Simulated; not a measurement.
## Te2Pd (model structure): convergence and level of theory in optics

How far do the settings move the optical read-outs of Te2Pd (model structure)? The cell was made here by substitution or stacking, whether or not such a phase is known.

Main program and level: unnamed code; DFT, PBE, plane-wave PAW, default files, scalar-relativistic, independent-particle optical response without local fields.

### Step 1. The starting structure

The cell holds 3 atoms: 2 Te and 1 Pd. Its edges and angles: a = 4.036 Å, b = 4.036 Å, c = 29.035 Å, α = 90.0°, β = 90.0°, γ = 120.0°. All Pt replaced by Pd in a single layer of Te2Pt. Vacuum lies along c. The height across the vacuum is the one that the program set for its solve, not the one typed.

### Step 2. Relaxation

Spectra hang on bond lengths, so the cell is first brought to its minimum.

This step: DFT, PBE, plane-wave PAW, default files, scalar-relativistic, relaxation.

File input.yaml:

```yaml
crystal:
  lattice:
    - [4.03627913, 0.0, 0.0]
    - [-2.01813956, 3.49552026, 0.0]
    - [0.0, 0.0, 18.6005]
  atoms:
    - { symbol: Te, position: [0.0, 0.0, 0.57036214] }
    - { symbol: Te, position: [0.66666667, 0.33333333, 0.42963786] }
    - { symbol: Pd, position: [0.33333333, 0.66666667, 0.5] }
  periodic: [true, true, false]
kpoints:
  mp_grid: { grid: [8, 8, 1] }
scf:
  occupations: { method: fermi_dirac, width: 0.05 }
hamiltonian:
  xc: pbe
  pseudopotentials: { kind: paw }
output:
  forces: true
  stress: true
relax:
  f_tol: 0.02
  max_steps: 50
  cell: {}
```

Command:

```console
$ dft run input.yaml --threads 4 --pin off --max-ram 8192MiB --backend cpu --events-out ev --progress --plain --runs-dir out
```

Numbers of over 12 decimals in the logs are rounded to 6 here.

Log:

```text
[...]
F+E_penalty+E_count = -20933.49631088 eV   max|allowed force component| = 8.044e-3 eV/Å   (the final SCF, on the basis selected at the relaxed cell)
  cell:  # Å, volume = 407.9720 Å³
    - [4.027989, -2.8808224408096205e-9, 0]
    - [-2.013995, 3.488341, 0]
    - [0, 0, 29.03508394028]
  atoms:
    - { symbol: Te, position: [-2.78387222171029e-19, -3.8028401757460645e-19, 0.367860] }
    - { symbol: Te, position: [0.666667, 0.333333, 0.272761] }
    - { symbol: Pd, position: [0.333333, 0.666667, 0.320311] }
[key lines of the parts left out:]
SCF converged after 6 iterations
Free energy (F): -20933.496311 eV
Fermi energy:    -4.505375 eV
P = ½ c Tr σ = -0.0394 N/m
```

Wall time 15 s (4 threads of AMD EPYC 7R43, shared host); peak memory 0.78 GiB; 51 s of CPU time.

With the open boundary the program solves in a cell lengthened to 29.0 Å along the normal; volumes below are of that cell.

The steps of the relaxation:

```tsv
step	energy less that of the first step (eV)	largest force component (eV/Å)	volume (Å³)
1	0.0000	0.5922	409.65
2	0.0795	0.8673	408.98
3	-0.0374	0.1009	408.04
4	-0.0387	0.0081	407.97
5*	-0.0386	0.0080	407.97
```

Relaxation steps marked * repeat the geometry before them on a plane-wave basis chosen anew for their cell, so energy and pressure can jump there. Relaxation step 2 was tried and not accepted.

Forces are held to the 12 operations that the run works with; a distortion that breaks them can't arise in this run.

```tsv
cell as run	before	after	change
a (Å)	4.036	4.028	-0.2 %
b (Å)	4.036	4.028	-0.2 %
```

The atoms that moved most (Å, along periodic axes as changes of fractional coordinates times the final cell, across vacuum about the mean position):

```tsv
atom	dx	dy	dz	length
Te1	0.000	0.000	0.072	0.072
Te2	0.000	0.000	-0.072	0.072
```

Final coordinates:

```
Te Pd
1.0
     4.02799    0.00000    0.00000
    -2.01399    3.48834    0.00000
     0.00000    0.00000   29.03508
Te Pd
2 1
Direct
  0.00000 0.00000 0.36786
  0.66667 0.33333 0.27276
  0.33333 0.66667 0.32031
```

The relaxation ends with a largest force component of 0.0080 eV/Å.

### Step 3. Spectrum

With the density converged, the vertical transitions are summed over the zone.

This step: DFT, PBE, plane-wave PAW, default files, scalar-relativistic, independent-particle optical response without local fields.

File input.yaml:

```yaml
crystal:
  lattice:
    - [4.0279891935, -2.9e-09, 0.0]
    - [-2.0139945942, 3.4883409692, 0.0]
    - [0.0, 0.0, 17.76]
  atoms:
    - { symbol: Te, position: [0.0, 0.0, 0.5777370547] }
    - { symbol: Te, position: [0.6666666667, 0.3333333333, 0.4222629453] }
    - { symbol: Pd, position: [0.3333333333, 0.6666666667, 0.5] }
kpoints:
  mp_grid: { grid: [8, 8, 1] }
scf:
  occupations: { method: gaussian, width: 0.02 }
hamiltonian:
  xc: pbe
  pseudopotentials: { kind: paw }
output:
  optics:
    e_range: [0, 10]
    de: 0.05
    sigma: 0.1
    nscf_kmesh: { grid: [15, 15, 1] }
    bands: { spectra_wanted_up_to: 10 }
```

Log:

```text
[...]
Crystal: 3 atoms, lattice volume = 249.546 Å³
Basis set: ecut = 420 eV, 4895 PW (Γ)
Bands: 30, of which v1, the nominal top of the filled ones, is band 25 counted from 1 (24 counted from 0)
[...]
k-points: 10 of 64
[...]
SCF 1 converged in 10 iterations: F = -20933.495711 eV  dr2 = 2.56e-12
[...]
SCF converged after 10 iterations
Free energy (F): -20933.495711 eV
[...]
Fermi energy:    0.628612 eV
[...]
(head of the table of spectra)
# eps_inf(xx yy zz) = 17.202800 17.202800 4.578611
# eps_inf_bands = all
# eps_inf_summed_bands(xx yy zz) = 17.123200 17.123200 4.496656
# eps_inf_completed(xx yy zz) = 17.202800 17.202800 4.578611
# k_sum = mesh_cells
# eps2_relative_error = 0.0006
# eps_inf_relative_error = 0.0038
# f_sum_n_eff(xx yy zz) = 19.521536 19.521536 19.244907 of n_electrons = 50.000000
# f_sum_n_eff_momentum_only(xx yy zz) = 13.708310 13.708310 13.545410
# n_bands = 55
# n_bands_set_by = photon_energy
# valid_up_to_ev = 14.446102
# evaluated_top_ev = 102.100000
# all_electron_strengths = true
# band_completion = completed
# lanczos_steps = 10
# wanted_up_to_ev = 10.000000
# change_inside_cells = 0.0008 (estimated)
```

Wall time 43 s (4 threads); peak memory 1.2 GiB; 2.7 min of CPU time.

This step gave:

| Item | Value |
| --- | --- |
| static polarisability along x | 22.90 Å |
| onset (0.5 % absorbance, or the direct gap if higher) | 0.5532 eV |
| strongest absorbance peak | 1.028 eV |
| peak absorbance | 17.76 % |
| least direct gap on the mesh | 0.5532 eV |
| bands summed | 55 |
| spectra valid up to | 14.45 eV |
| program's estimate of the k-sum error in Im epsilon | 0.06 % |
| electrons in the f-sum | 19.52 |

The absorbance of the free sheet, E ∥ x or y has structure finer than the step of the table below, so its rows give means over 0.5 eV, whole bins alone (the curve runs from 0 to 10 eV). Peaks (eV: height): 1.05: 17.7, 2.25: 11.7, 3.00: 12.5, 5.65: 15.0, 6.15: 12.5, 8.75: 9.79, 9.75: 11.8.

The absorbance of the free sheet, E ∥ x or y by photon energy; means over each step:

```tsv
photon energy (eV)	absorbance of the free sheet, E ∥ x or y (%)
0.5	4.04
1.0	15.2
1.5	12.0
2.0	9.95
2.5	9.89
3.0	9.40
3.5	2.81
4.0	5.19
4.5	2.92
5.0	6.89
5.5	13.3
6.0	11.5
6.5	9.42
7.0	9.03
7.5	6.86
8.0	6.11
8.5	7.86
9.0	8.15
9.5	10.1
```

### Step 4. Biaxial strain, x +4.0 %, y +4.0 %

How does the response follow a deformation of the cell?

input.yaml: that of step 3 with these lines changed.

```diff
@@ -2,4 +2,4 @@
   lattice:
-    - [4.0279891935, -2.9e-09, 0.0]
-    - [-2.0139945942, 3.4883409692, 0.0]
+    - [4.1891087612, -3.0e-09, 0.0]
+    - [-2.094554378, 3.6278746079, 0.0]
     - [0.0, 0.0, 17.76]
@@ -10,3 +10,3 @@
 kpoints:
-  mp_grid: { grid: [8, 8, 1] }
+  mp_grid: { grid: [7, 7, 1] }
 scf:
```

Log:

```text
[...]
Crystal: 3 atoms, lattice volume = 269.909 Å³
Basis set: ecut = 420 eV, 5189 PW (Γ)
Bands: 30, of which v1, the nominal top of the filled ones, is band 25 counted from 1 (24 counted from 0)
[...]
k-points: 8 of 49
[...]
SCF 1 converged in 10 iterations: F = -20933.357446 eV  dr2 = 3.95e-12
[...]
SCF converged after 10 iterations
Free energy (F): -20933.357446 eV
[...]
Fermi energy:    0.095182 eV
[...]
(head of the table of spectra)
# eps_inf(xx yy zz) = 22.511218 22.511218 4.591768
# eps_inf_bands = all
# eps_inf_summed_bands(xx yy zz) = 22.434774 22.434774 4.513126
# eps_inf_completed(xx yy zz) = 22.511218 22.511218 4.591768
# k_sum = mesh_cells
# eps2_relative_error = 0.0008
# eps_inf_relative_error = 0.0038
# f_sum_n_eff(xx yy zz) = 19.127862 19.127862 18.824649 of n_electrons = 50.000000
# f_sum_n_eff_momentum_only(xx yy zz) = 13.565301 13.565301 13.359050
# n_bands = 56
# n_bands_set_by = photon_energy
# valid_up_to_ev = 14.316691
# evaluated_top_ev = 101.250000
# all_electron_strengths = true
# band_completion = completed
# lanczos_steps = 10
# wanted_up_to_ev = 10.000000
# change_inside_cells = 0.0006 (estimated)
```

Run time: 46 s. Hardware: 4 threads; peak memory 1.2 GiB; 2.9 min of CPU time.

Numbers from this step:

| Property | Result |
| --- | --- |
| static polarisability along x | 30.40 Å |
| onset (0.5 % absorbance, or the direct gap if higher) | 0.3735 eV |
| strongest absorbance peak | 5.517 eV |
| peak absorbance | 15.11 % |
| least direct gap on the mesh | 0.3735 eV |
| bands summed | 56 |
| spectra valid up to | 14.32 eV |
| program's estimate of the k-sum error in Im epsilon | 0.08 % |
| electrons in the f-sum | 19.13 |

The atoms keep their fractional positions in the strained cell; they aren't relaxed.

The absorbance of the free sheet has structure finer than the step of the table below, so its rows give means over 0.25 eV, whole bins alone (the curve runs from 0 to 10 eV). Peaks (eV: height): base run 1.050: 17.7, 2.250: 11.7, 3.000: 12.5, 5.650: 15.0, 6.150: 12.5, 8.750: 9.79, 9.750: 11.8; biaxial strain, x +4.0 %, y +4.0 % 0.550: 9.83, 1.000: 14.3, 2.100: 12.0, 2.700: 11.8, 3.750: 6.02, 5.500: 15.1, 9.300: 12.7.

The runs together. The absorbance of the free sheet by photon energy; means over each step:

```tsv
photon energy (eV)	base run (%)	biaxial strain, x +4.0 %, y +4.0 % (%)
0.25	0.00975	1.30
0.50	3.24	8.87
0.75	10.9	8.94
1.00	16.7	13.3
1.25	13.9	12.4
1.50	11.6	12.6
1.75	11.3	10.2
2.00	9.39	11.1
2.25	11.1	10.4
2.50	10.2	9.36
2.75	8.22	10.1
3.00	11.3	3.55
3.25	4.77	2.78
3.50	2.70	3.50
3.75	3.13	5.23
4.00	5.12	3.39
4.25	5.58	4.05
4.50	2.16	4.44
4.75	3.97	5.43
5.00	6.41	5.78
5.25	11.1	10.4
5.50	13.3	14.1
5.75	13.1	11.2
6.00	11.1	10.8
6.25	11.3	9.11
6.50	9.25	7.51
6.75	8.90	7.39
7.00	9.32	6.79
7.25	7.71	5.91
7.50	6.75	5.80
7.75	6.56	5.28
8.00	5.89	6.81
8.25	6.27	6.81
8.50	7.92	8.01
8.75	9.42	8.29
9.00	7.91	7.86
9.25	7.81	11.6
9.50	10.3	9.06
9.75	11.5	7.09
```

The static polarisability goes from 22.9 to 30.4 Å, the least direct gap goes from 0.553 to 0.373 eV, the onset goes from 0.553 to 0.373 eV and the strongest peak, at 1.03 eV before, now lies at 5.52 eV (another peak of like height takes the lead), at about the same cost.

### Step 5. Coarser mesh, 9×9×1

The spectrum is a sum over the zone, so the mesh is the first thing to converge.

input.yaml: that of step 4 with these lines changed.

```diff
@@ -2,4 +2,4 @@
   lattice:
-    - [4.1891087612, -3.0e-09, 0.0]
-    - [-2.094554378, 3.6278746079, 0.0]
+    - [4.0279891935, -2.9e-09, 0.0]
+    - [-2.0139945942, 3.4883409692, 0.0]
     - [0.0, 0.0, 17.76]
@@ -10,3 +10,3 @@
 kpoints:
-  mp_grid: { grid: [7, 7, 1] }
+  mp_grid: { grid: [8, 8, 1] }
 scf:
@@ -21,3 +21,3 @@
     sigma: 0.1
-    nscf_kmesh: { grid: [15, 15, 1] }
+    nscf_kmesh: { grid: [9, 9, 1] }
     bands: { spectra_wanted_up_to: 10 }
```

Log:

```text
[...]
Crystal: 3 atoms, lattice volume = 249.546 Å³
Basis set: ecut = 420 eV, 4895 PW (Γ)
Bands: 30, of which v1, the nominal top of the filled ones, is band 25 counted from 1 (24 counted from 0)
[...]
k-points: 10 of 64
[...]
SCF 1 converged in 10 iterations: F = -20933.495711 eV  dr2 = 2.56e-12
[...]
SCF converged after 10 iterations
Free energy (F): -20933.495711 eV
[...]
Fermi energy:    0.628612 eV
[...]
(head of the table of spectra)
# eps_inf(xx yy zz) = 17.206132 17.206132 4.578902
# eps_inf_bands = all
# eps_inf_summed_bands(xx yy zz) = 17.126400 17.126400 4.496935
# eps_inf_completed(xx yy zz) = 17.206132 17.206132 4.578902
# k_sum = mesh_cells
# eps2_relative_error = 0.0027
# eps_inf_relative_error = 0.0038
# f_sum_n_eff(xx yy zz) = 19.527697 19.527697 19.247611 of n_electrons = 50.000000
# f_sum_n_eff_momentum_only(xx yy zz) = 13.708947 13.708947 13.546628
# n_bands = 55
# n_bands_set_by = photon_energy
# valid_up_to_ev = 14.446877
# evaluated_top_ev = 102.150000
# all_electron_strengths = true
# band_completion = completed
# lanczos_steps = 10
# wanted_up_to_ev = 10.000000
# change_inside_cells = 0.0013 (estimated)
```

Run time: 24 s. Hardware: 4 threads; peak memory 1.1 GiB; 91 s of CPU time.

Read-outs, printed or worked out from the files:

- static polarisability along x: 22.90 Å
- onset (0.5 % absorbance, or the direct gap if higher): 0.6136 eV
- strongest absorbance peak: 1.028 eV
- peak absorbance: 17.76 %
- least direct gap on the mesh: 0.6136 eV
- bands summed: 55
- spectra valid up to: 14.45 eV
- program's estimate of the k-sum error in Im epsilon: 0.27 %
- electrons in the f-sum: 19.53

The absorbance of the free sheet has structure finer than the step of the table below, so its rows give means over 0.5 eV, whole bins alone (the curve runs from 0 to 10 eV). Peaks (eV: height): base run 1.05: 17.7, 2.25: 11.7, 3.00: 12.5, 5.65: 15.0, 6.15: 12.5, 8.75: 9.79, 9.75: 11.8; coarser mesh, 9×9×1 1.05: 17.7, 2.25: 11.7, 3.00: 12.5, 5.65: 15.0, 6.15: 12.5, 8.75: 9.78, 9.75: 11.8.

The runs together. Absorbance of the free sheet against photon energy; means over each step:

```tsv
photon energy (eV)	base run (%)	coarser mesh, 9×9×1 (%)
0.5	4.04	4.04
1.0	15.2	15.2
1.5	12.0	12.0
2.0	9.95	9.96
2.5	9.89	9.90
3.0	9.40	9.40
3.5	2.81	2.81
4.0	5.19	5.19
4.5	2.92	2.92
5.0	6.89	6.89
5.5	13.3	13.3
6.0	11.5	11.5
6.5	9.42	9.43
7.0	9.03	9.04
7.5	6.86	6.86
8.0	6.11	6.11
8.5	7.86	7.86
9.0	8.15	8.15
9.5	10.1	10.1
```

The static polarisability stays at 22.9 Å, the least direct gap goes from 0.553 to 0.614 eV, the onset goes from 0.553 to 0.614 eV and the strongest peak stays at 1.03 eV, in 56 % of the base run's time.

### Step 6. A changed input

In this try the input is made faulty on purpose, to show what that does.

input.yaml, the sections that differ from step 5:

```yaml
scf:
  occupations: { method: gaussian, width: 0.02 }
  max_iter: 75
hamiltonian:
  xc: pbe
  pseudopotentials: { kind: nc }
output:
  optics:
    e_range: [0, 10]
    de: 0.05
    sigma: 0.1
    nscf_kmesh: { grid: [15, 15, 1] }
    bands: { spectra_wanted_up_to: 10 }
magnetization:
  spin_polarized: true
  spin_orbit: true
# crystal, kpoints: as in step 5
```

Log:

```text
Error: 2 input errors — fix all and re-run
  1. inconsistent input (magnetization.spin_orbit, magnetization.noncollinear): true requires noncollinear: true — spin–orbit coupling acts on 2-spinor wavefunctions; set both flags
  2. inconsistent input (magnetization.spin_orbit, hamiltonian.pseudopotentials.kind): true requires a fully-relativistic hamiltonian.pseudopotentials.kind (nc_fr or paw_fr), or kind: all_electron without datasets and paw, which then solves Dirac's equation on LAPW. paw_fr resolves this project's PAW files (source: dft) by j as it reads them
```

The job ended after 0.06 s (4 threads; peak memory 0.038 GiB).

The run ended with an error.

The program's message: “Error: 2 input errors — fix all and re-run”

The change that led to it: magnetization and hamiltonian.pseudopotentials = {"kind": "nc"}.

The cure is to go back to the base run's input.

### Step 7. Open boundary along the normal

A sheet's results per area should not hang on the cell's height; this step tests that.

input.yaml, the sections that differ from step 6:

```yaml
crystal:
  lattice:
    - [4.0279891935, -2.9e-09, 0.0]
    - [-2.0139945942, 3.4883409692, 0.0]
    - [0.0, 0.0, 17.76]
  atoms:
    - { symbol: Te, position: [0.0, 0.0, 0.5777370547] }
    - { symbol: Te, position: [0.6666666667, 0.3333333333, 0.4222629453] }
    - { symbol: Pd, position: [0.3333333333, 0.6666666667, 0.5] }
  periodic: [true, true, false]
scf:
  occupations: { method: gaussian, width: 0.02 }
hamiltonian:
  xc: pbe
  pseudopotentials: { kind: paw }
# kpoints, output: as in step 6
# magnetization: removed
```

Log:

```text
[...]
Crystal: 3 atoms, lattice volume = 412.010 Å³
Basis set: ecut = 420 eV, 8101 PW (Γ)
Bands: 30, of which v1, the nominal top of the filled ones, is band 25 counted from 1 (24 counted from 0)
[...]
k-points: 10 of 64
[...]
SCF 1 converged in 10 iterations: F = -20933.495694 eV  dr2 = 2.52e-12
[...]
SCF converged after 10 iterations
Free energy (F): -20933.495694 eV
[...]
Fermi energy:    -4.457424 eV
[...]
(head of the table of spectra)
# eps_inf(xx yy zz) = 10.813930 10.813930 3.167392
# eps_inf_bands = all
# eps_inf_summed_bands(xx yy zz) = 10.767026 10.767026 3.119567
# eps_inf_completed(xx yy zz) = 10.813930 10.813930 3.167392
# k_sum = mesh_cells
# eps2_relative_error = 0.0006
# eps_inf_relative_error = 0.0038
# f_sum_n_eff(xx yy zz) = 19.741914 19.741914 19.524004 of n_electrons = 50.000000
# f_sum_n_eff_momentum_only(xx yy zz) = 13.814160 13.814160 13.678020
# n_bands = 64
# n_bands_set_by = photon_energy
# valid_up_to_ev = 15.268546
# evaluated_top_ev = 102.600000
# all_electron_strengths = true
# band_completion = completed
# lanczos_steps = 9
# wanted_up_to_ev = 10.000000
# change_inside_cells = 0.0007 (estimated)
```

Wall time 73 s (4 threads); peak memory 1.4 GiB.

Read-outs, printed or worked out from the files:

| Item | Value |
| --- | --- |
| onset (0.5 % absorbance, or the direct gap if higher) | 0.5532 eV |
| least direct gap on the mesh | 0.5532 eV |
| bands summed | 64 |
| spectra valid up to | 15.27 eV |
| program's estimate of the k-sum error in Im epsilon | 0.06 % |
| electrons in the f-sum | 19.74 |

(Part 1 of 2 ends here.)

[Logs are printed without paths, hosts, clocks, repeated set-up lines and the standing remarks that a program may print on its own settings, such as how far it seeks lower states.]

[Hosts, paths, dates, database ids (printed as entryN), source tags and the programs' standing remarks are cut or masked in the printed files.]
